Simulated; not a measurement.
# Cost against accuracy in the optics of WO2 (model structure)

Aim: to see which settings the spectrum of WO2 (model structure) depends on, and what each costs. The structure is a model built here, which may or may not match a known phase.

Method: DFT, PBE, plane-wave PAW, default files, scalar-relativistic, independent-particle optical response without local fields.

## 1. The structure

The cell holds 3 atoms: 1 W and 2 O. Cell: a = 2.583 Å, b = 2.583 Å, c = 28.861 Å, α = 90.0°, β = 90.0°, γ = 120.0°. All S replaced by O in a single layer of WS2. Vacuum lies along c. The height across the vacuum is the one that the program set for its solve, not the one typed.

As a file:

```cif
data_structure
_symmetry_space_group_name_H-M 'P 1'
_symmetry_Int_Tables_number 1
_cell_length_a 2.5828
_cell_length_b 2.5828
_cell_length_c 28.8607
_cell_angle_alpha 90.000
_cell_angle_beta 90.000
_cell_angle_gamma 120.000
_cell_volume 166.73
loop_
_atom_site_label
_atom_site_type_symbol
_atom_site_fract_x
_atom_site_fract_y
_atom_site_fract_z
_atom_site_occupancy
W1 W 0.66667 0.33333 0.33123 1
O2 O 0.00000 0.00000 0.37506 1
O3 O 0.00000 0.00000 0.28739 1
```

## 2. Relaxation

The structure was built or cut out here, so it is relaxed before any spectrum is computed.

This step: DFT, PBE, plane-wave PAW, default files, scalar-relativistic, relaxation.

Input file input.yaml:

```yaml
crystal:
  lattice:
    - [2.58275601, 0.0, 0.0]
    - [-1.29137801, 2.23673232, 0.0]
    - [0.0, 0.0, 19.11892362]
  atoms:
    - { symbol: W, position: [0.66666667, 0.33333333, 0.5] }
    - { symbol: O, position: [0.0, 0.0, 0.56617403] }
    - { symbol: O, position: [0.0, 0.0, 0.43382597] }
  periodic: [true, true, false]
kpoints:
  mp_grid: { grid: [12, 12, 1] }
scf:
  occupations: { method: fermi_dirac, width: 0.05 }
hamiltonian:
  xc: pbe
  pseudopotentials: { kind: paw }
output:
  forces: true
  stress: true
relax:
  f_tol: 0.02
  max_steps: 50
  cell: {}
```

Started as:

```console
$ dft run input.yaml --threads 4 --pin off --max-ram 8192MiB --backend cpu --events-out ev --progress --plain --runs-dir out
```

Numbers of over 12 decimals in the logs are rounded to 6 here.

Log:

```text
[...]
cell:  # Å, volume = 200.7583 Å³
    - [2.834119, 3.1676996831538593e-9, 0]
    - [-1.417059, 2.454419, 0]
    - [0, 0, 28.860705]
  atoms:
    - { symbol: W, position: [0.666667, 0.333333, 0.331228] }
    - { symbol: O, position: [2.4461068523467734e-17, -2.4671622746198937e-17, 0.374047] }
    - { symbol: O, position: [2.488217696947364e-17, -2.4671622746742422e-17, 0.288409] }
[key lines of the parts left out:]
SCF converged after 7 iterations
Free energy (F): -11520.520359 eV
Fermi energy:    -5.650970 eV
P = ½ c Tr σ = 0.0266 N/m
```

Elapsed: 40 s, on 4 threads of Arm Neoverse N1, shared host; peak memory 0.44 GiB.

With the open boundary the program solves in a cell lengthened to 28.9 Å along the normal; volumes below are of that cell.

Relaxation path:

```csv
step,energy less that of the first step (eV),largest force component (eV/Å),volume (Å³)
1,0.0000,1.8410,166.73
2,-1.1960,0.5286,183.46
3,-1.4585,0.1706,195.15
4,-1.4698,0.0416,198.20
5,-1.4697,0.0059,198.54
6*,-1.5542,0.0199,198.54
7,-1.5574,0.0015,200.49
8,-1.5572,0.0029,200.76
9*,-1.5591,0.0034,200.76
```

Relaxation steps marked * repeat the geometry before them on a plane-wave basis chosen anew for their cell, so energy and pressure can jump there.

Forces are held to the 12 operations that the run works with; a distortion that breaks them can't arise in this run.

| cell as run | before | after | change |
| --- | --- | --- | --- |
| a (Å) | 2.583 | 2.834 | +9.7 % |
| b (Å) | 2.583 | 2.834 | +9.7 % |

The atoms that moved most (Å, along periodic axes as changes of fractional coordinates times the final cell, across vacuum about the mean position):

```csv
atom,dx,dy,dz,length
O2,0.000,0.000,-0.029,0.029
O3,0.000,0.000,0.029,0.029
```

The relaxed structure:

```cif
data_structure
_symmetry_space_group_name_H-M 'P 1'
_symmetry_Int_Tables_number 1
_cell_length_a 2.8341
_cell_length_b 2.8341
_cell_length_c 28.8607
_cell_angle_alpha 90.000
_cell_angle_beta 90.000
_cell_angle_gamma 120.000
_cell_volume 200.76
loop_
_atom_site_label
_atom_site_type_symbol
_atom_site_fract_x
_atom_site_fract_y
_atom_site_fract_z
_atom_site_occupancy
W1 W 0.66667 0.33333 0.33123 1
O2 O 0.00000 0.00000 0.37405 1
O3 O 0.00000 0.00000 0.28841 1
```

The relaxation ends with a largest force component of 0.0034 eV/Å.

## 3. Spectrum

The spectrum is a sum over vertical transitions between filled and empty bands at the fixed density, so many empty bands are needed.

This step: DFT, PBE, plane-wave PAW, default files, scalar-relativistic, independent-particle optical response without local fields.

Input file input.yaml:

```yaml
crystal:
  lattice:
    - [2.834118549, 3.2e-09, 0.0]
    - [-1.4170592772, 2.4544186592, 0.0]
    - [0.0, 0.0, 17.47]
  atoms:
    - { symbol: W, position: [0.6666666667, 0.3333333333, 0.5] }
    - { symbol: O, position: [0.0, 0.0, 0.5707376637] }
    - { symbol: O, position: [0.0, 0.0, 0.4292623363] }
kpoints:
  mp_grid: { grid: [11, 11, 1] }
scf:
  occupations: { method: fixed }
hamiltonian:
  xc: pbe
  pseudopotentials: { kind: paw }
output:
  optics:
    e_range: [0, 15]
    de: 0.05
    sigma: 0.1
    nscf_kmesh: { grid: [21, 21, 1] }
    bands: { spectra_wanted_up_to: 15 }
```

Log:

```text
[...]
Crystal: 3 atoms, lattice volume = 121.523 Å³
Basis set: ecut = 420 eV, 2387 PW (Γ)
Bands: 17, of which v1, the nominal top of the filled ones, is band 13 counted from 1 (12 counted from 0)
[...]
k-points: 16 of 121 (time reversal used)
[...]
SCF 1 converged in 10 iterations: F = -11520.520327 eV  dr2 = 2.30e-13
[...]
SCF converged after 10 iterations
Free energy (F): -11520.520327 eV
[...]
Fermi energy:    -0.824948 eV
[...]
(head of the table of spectra)
# eps_inf(xx yy zz) = 4.094897 4.094897 2.143508
# eps_inf_bands = all
# eps_inf_summed_bands(xx yy zz) = 4.048291 4.048291 2.091305
# eps_inf_completed(xx yy zz) = 4.094897 4.094897 2.143508
# k_sum = mesh_cells
# eps2_relative_error = 0.0007
# eps_inf_relative_error = 0.0040
# f_sum_n_eff(xx yy zz) = 16.998355 16.998355 16.741726 of n_electrons = 26.000000
# f_sum_n_eff_momentum_only(xx yy zz) = 14.590593 14.590593 14.376323
# n_bands = 38
# n_bands_set_by = photon_energy
# valid_up_to_ev = 20.173335
# evaluated_top_ev = 104.450000
# all_electron_strengths = true
# band_completion = completed
# lanczos_steps = 9
# wanted_up_to_ev = 15.000000
# change_inside_cells = 0.0016 (estimated)
```

Wall time 48 s (4 threads); peak memory 0.75 GiB; 2.5 min of CPU time.

This step gave:

```
static polarisability along x                         : 4.303 Å
onset (0.5 % absorbance, or the direct gap if higher) : 1.902 eV
strongest absorbance peak                             : 8.914 eV
peak absorbance                                       : 25.15 %
least direct gap on the mesh                          : 1.902 eV
bands summed                                          : 38
spectra valid up to                                   : 20.17 eV
program's estimate of the k-sum error in Im epsilon   : 0.07 %
electrons in the f-sum                                : 17.00
```

The absorbance of the free sheet, E ∥ x or y has structure finer than the step of the table below, so its rows give means over 0.5 eV, whole bins alone (the curve runs from 0 to 15 eV). Peaks (eV: height): 4.70: 22.2, 5.15: 10.9, 5.95: 11.6, 7.70: 19.9, 8.90: 25.1.

Table of absorbance of the free sheet, E ∥ x or y by photon energy; means over each step:

```csv
photon energy (eV),"absorbance of the free sheet, E ∥ x or y (%)"
1.0,0
1.5,0.00504
2.0,3.29
2.5,4.08
3.0,6.67
3.5,9.14
4.0,11.1
4.5,17.4
5.0,10.1
5.5,5.88
6.0,8.72
6.5,4.09
7.0,7.39
7.5,16.5
8.0,16.9
8.5,18.3
9.0,20.6
9.5,13.4
10.0,10.2
10.5,6.67
11.0,5.34
11.5,5.09
12.0,4.22
12.5,4.08
13.0,3.37
13.5,3.24
14.0,3.14
14.5,3.41
```

## 4. Settings drawn wide

A setting or two is moved away from the usual value to see whether the spectrum cares.

Changes to input.yaml since step 3:

```diff
@@ -10,5 +10,6 @@
 kpoints:
-  mp_grid: { grid: [11, 11, 1] }
+  mp_grid: { grid: [16, 16, 1] }
 scf:
   occupations: { method: fixed }
+  eigensolver: { kind: davidson }
 hamiltonian:
@@ -23 +24,3 @@
     bands: { spectra_wanted_up_to: 15 }
+basis:
+  precision: f64
```

Log:

```text
[...]
Crystal: 3 atoms, lattice volume = 121.523 Å³
Basis set: ecut = 420 eV, 2387 PW (Γ)
Bands: 17, of which v1, the nominal top of the filled ones, is band 13 counted from 1 (12 counted from 0)
[...]
k-points: 30 of 256 (time reversal used)
[...]
SCF 1 converged in 9 iterations: F = -11520.520430 eV  dr2 = 1.03e-12
[...]
SCF converged after 9 iterations
Free energy (F): -11520.520430 eV
[...]
Fermi energy:    -0.824943 eV
[...]
(head of the table of spectra)
# eps_inf(xx yy zz) = 4.094898 4.094898 2.143509
# eps_inf_bands = all
# eps_inf_summed_bands(xx yy zz) = 4.048292 4.048292 2.091306
# eps_inf_completed(xx yy zz) = 4.094898 4.094898 2.143509
# k_sum = mesh_cells
# eps2_relative_error = 0.0007
# eps_inf_relative_error = 0.0040
# f_sum_n_eff(xx yy zz) = 16.998367 16.998367 16.741741 of n_electrons = 26.000000
# f_sum_n_eff_momentum_only(xx yy zz) = 14.590605 14.590605 14.376338
# n_bands = 38
# n_bands_set_by = photon_energy
# valid_up_to_ev = 20.173331
# evaluated_top_ev = 104.450000
# all_electron_strengths = true
# band_completion = completed
# lanczos_steps = 9
# wanted_up_to_ev = 15.000000
# change_inside_cells = 0.0016 (estimated)
```

Run time: 49 s. Hardware: 4 threads; peak memory 0.75 GiB.

The absorbance of the free sheet has structure finer than the step of the table below, so its rows give means over 0.5 eV, whole bins alone (the curve runs from 0 to 15 eV). Peaks (eV: height): base run 4.70: 22.2, 5.15: 10.9, 5.95: 11.6, 7.70: 19.9, 8.90: 25.1; settings drawn wide 4.70: 22.2, 5.15: 10.9, 5.95: 11.6, 7.70: 19.9, 8.90: 25.1.

The runs together. The absorbance of the free sheet by photon energy; means over each step:

| photon energy (eV) | base run (%) | settings drawn wide (%) |
| --- | --- | --- |
| 1.0 | 0 | 0 |
| 1.5 | 0.00504 | 0.00504 |
| 2.0 | 3.29 | 3.29 |
| 2.5 | 4.08 | 4.08 |
| 3.0 | 6.67 | 6.67 |
| 3.5 | 9.14 | 9.14 |
| 4.0 | 11.1 | 11.1 |
| 4.5 | 17.4 | 17.4 |
| 5.0 | 10.1 | 10.1 |
| 5.5 | 5.88 | 5.88 |
| 6.0 | 8.72 | 8.72 |
| 6.5 | 4.09 | 4.09 |
| 7.0 | 7.39 | 7.39 |
| 7.5 | 16.5 | 16.5 |
| 8.0 | 16.9 | 16.9 |
| 8.5 | 18.3 | 18.3 |
| 9.0 | 20.6 | 20.6 |
| 9.5 | 13.4 | 13.4 |
| 10.0 | 10.2 | 10.2 |
| 10.5 | 6.67 | 6.67 |
| 11.0 | 5.34 | 5.34 |
| 11.5 | 5.09 | 5.09 |
| 12.0 | 4.22 | 4.22 |
| 12.5 | 4.08 | 4.08 |
| 13.0 | 3.37 | 3.37 |
| 13.5 | 3.24 | 3.24 |
| 14.0 | 3.14 | 3.14 |
| 14.5 | 3.41 | 3.41 |

The static polarisability stays at 4.30 Å, the least direct gap stays at 1.90 eV, the onset stays at 1.90 eV and the strongest peak stays at 8.91 eV, at about the same cost.

## 5. A changed input

In this try the input is made faulty on purpose, to show what that does.

input.yaml, the sections that differ from step 4:

```yaml
kpoints:
  mp_grid: { grid: [11, 11, 1] }
scf:
  occupations: { method: fixed }
  max_iter: 100
hamiltonian:
  xc: pbe
  pseudopotentials: { kind: nc }
magnetization:
  spin_polarized: true
  spin_orbit: true
# crystal, output: as in step 4
# basis: removed
```

Log:

```text
Error: 2 input errors — fix all and re-run
  1. inconsistent input (magnetization.spin_orbit, magnetization.noncollinear): true requires noncollinear: true — spin–orbit coupling acts on 2-spinor wavefunctions; set both flags
  2. inconsistent input (magnetization.spin_orbit, hamiltonian.pseudopotentials.kind): true requires a fully-relativistic hamiltonian.pseudopotentials.kind (nc_fr or paw_fr), or kind: all_electron without datasets and paw, which then solves Dirac's equation on LAPW. paw_fr resolves this project's PAW files (source: dft) by j as it reads them
```

Wall time 0.08 s (4 threads); peak memory 0.031 GiB.

The run ended with an error.

The program's message: “Error: 2 input errors — fix all and re-run”

The change that led to it: magnetization and hamiltonian.pseudopotentials = {"kind": "nc"}.

The base run's input doesn't have this fault.

## 6. Functional PBEsol

Another local or semilocal functional on the same cell shows how much of the result is the choice of functional.

This step: DFT, PBEsol, plane-wave PAW, default files, scalar-relativistic, independent-particle optical response without local fields.

input.yaml, the sections that differ from step 5:

```yaml
scf:
  occupations: { method: fixed }
hamiltonian:
  xc: pbesol
  pseudopotentials: { kind: paw }
# crystal, kpoints, output: as in step 5
# magnetization: removed
```

Log:

```text
[...]
Crystal: 3 atoms, lattice volume = 121.523 Å³
Basis set: ecut = 420 eV, 2387 PW (Γ)
Bands: 17, of which v1, the nominal top of the filled ones, is band 13 counted from 1 (12 counted from 0)
[...]
k-points: 16 of 121 (time reversal used)
[...]
SCF 1 converged in 10 iterations: F = -11379.177366 eV  dr2 = 4.34e-12
[...]
SCF converged after 10 iterations
Free energy (F): -11379.177366 eV
[...]
Fermi energy:    -0.875396 eV
[...]
(head of the table of spectra)
# eps_inf(xx yy zz) = 4.124361 4.124361 2.149275
# eps_inf_bands = all
# eps_inf_summed_bands(xx yy zz) = 4.078329 4.078329 2.097608
# eps_inf_completed(xx yy zz) = 4.124361 4.124361 2.149275
# k_sum = mesh_cells
# eps2_relative_error = 0.0008
# eps_inf_relative_error = 0.0040
# f_sum_n_eff(xx yy zz) = 17.079930 17.079930 16.819681 of n_electrons = 26.000000
# f_sum_n_eff_momentum_only(xx yy zz) = 14.683610 14.683610 14.463307
# n_bands = 38
# n_bands_set_by = photon_energy
# valid_up_to_ev = 20.233569
# evaluated_top_ev = 104.400000
# all_electron_strengths = true
# band_completion = completed
# lanczos_steps = 9
# wanted_up_to_ev = 15.000000
# change_inside_cells = 0.0016 (estimated)
```

Wall time 44 s (4 threads); peak memory 0.78 GiB.

Read-outs, printed or worked out from the files:

* static polarisability along x: 4.344 Å
* onset (0.5 % absorbance, or the direct gap if higher): 1.877 eV
* strongest absorbance peak: 8.911 eV
* peak absorbance: 25.29 %
* least direct gap on the mesh: 1.877 eV
* spectra valid up to: 20.23 eV
* program's estimate of the k-sum error in Im epsilon: 0.08 %
* electrons in the f-sum: 17.08

The absorbance of the free sheet has structure finer than the step of the table below, so its rows give means over 0.5 eV, whole bins alone (the curve runs from 0 to 15 eV). Peaks (eV: height): base run 4.70: 22.2, 5.15: 10.9, 5.95: 11.6, 7.70: 19.9, 8.90: 25.1; functional PBEsol 4.70: 22.2, 5.15: 10.9, 5.90: 11.7, 7.70: 19.7, 8.90: 25.2.

The runs together. Table of absorbance of the free sheet by photon energy; means over each step:

| photon energy (eV) | base run (%) | functional PBEsol (%) |
| --- | --- | --- |
| 1.0 | 0 | 0 |
| 1.5 | 0.00504 | 0.0122 |
| 2.0 | 3.29 | 3.46 |
| 2.5 | 4.08 | 4.03 |
| 3.0 | 6.67 | 6.72 |
| 3.5 | 9.14 | 9.08 |
| 4.0 | 11.1 | 11.0 |
| 4.5 | 17.4 | 17.2 |
| 5.0 | 10.1 | 10.6 |
| 5.5 | 5.88 | 6.01 |
| 6.0 | 8.72 | 8.90 |
| 6.5 | 4.09 | 4.11 |
| 7.0 | 7.39 | 7.45 |
| 7.5 | 16.5 | 16.9 |
| 8.0 | 16.9 | 16.9 |
| 8.5 | 18.3 | 18.4 |
| 9.0 | 20.6 | 20.6 |
| 9.5 | 13.4 | 13.5 |
| 10.0 | 10.2 | 10.2 |
| 10.5 | 6.67 | 6.74 |
| 11.0 | 5.34 | 5.33 |
| 11.5 | 5.09 | 5.17 |
| 12.0 | 4.22 | 4.22 |
| 12.5 | 4.08 | 4.24 |
| 13.0 | 3.37 | 3.44 |
| 13.5 | 3.24 | 3.35 |
| 14.0 | 3.14 | 3.15 |
| 14.5 | 3.41 | 3.35 |

The static polarisability goes from 4.30 to 4.34 Å, the least direct gap goes from 1.90 to 1.88 eV, the onset goes from 1.90 to 1.88 eV and the strongest peak stays at 8.91 eV, at about the same cost.

(Part 1 of 2 ends here.)

[Logs are printed without paths, hosts, clocks, repeated set-up lines and the standing remarks that a program may print on its own settings, such as how far it seeks lower states.]

[Hosts, paths, dates, database ids (printed as entryN), source tags and the programs' standing remarks are cut or masked in the printed files.]
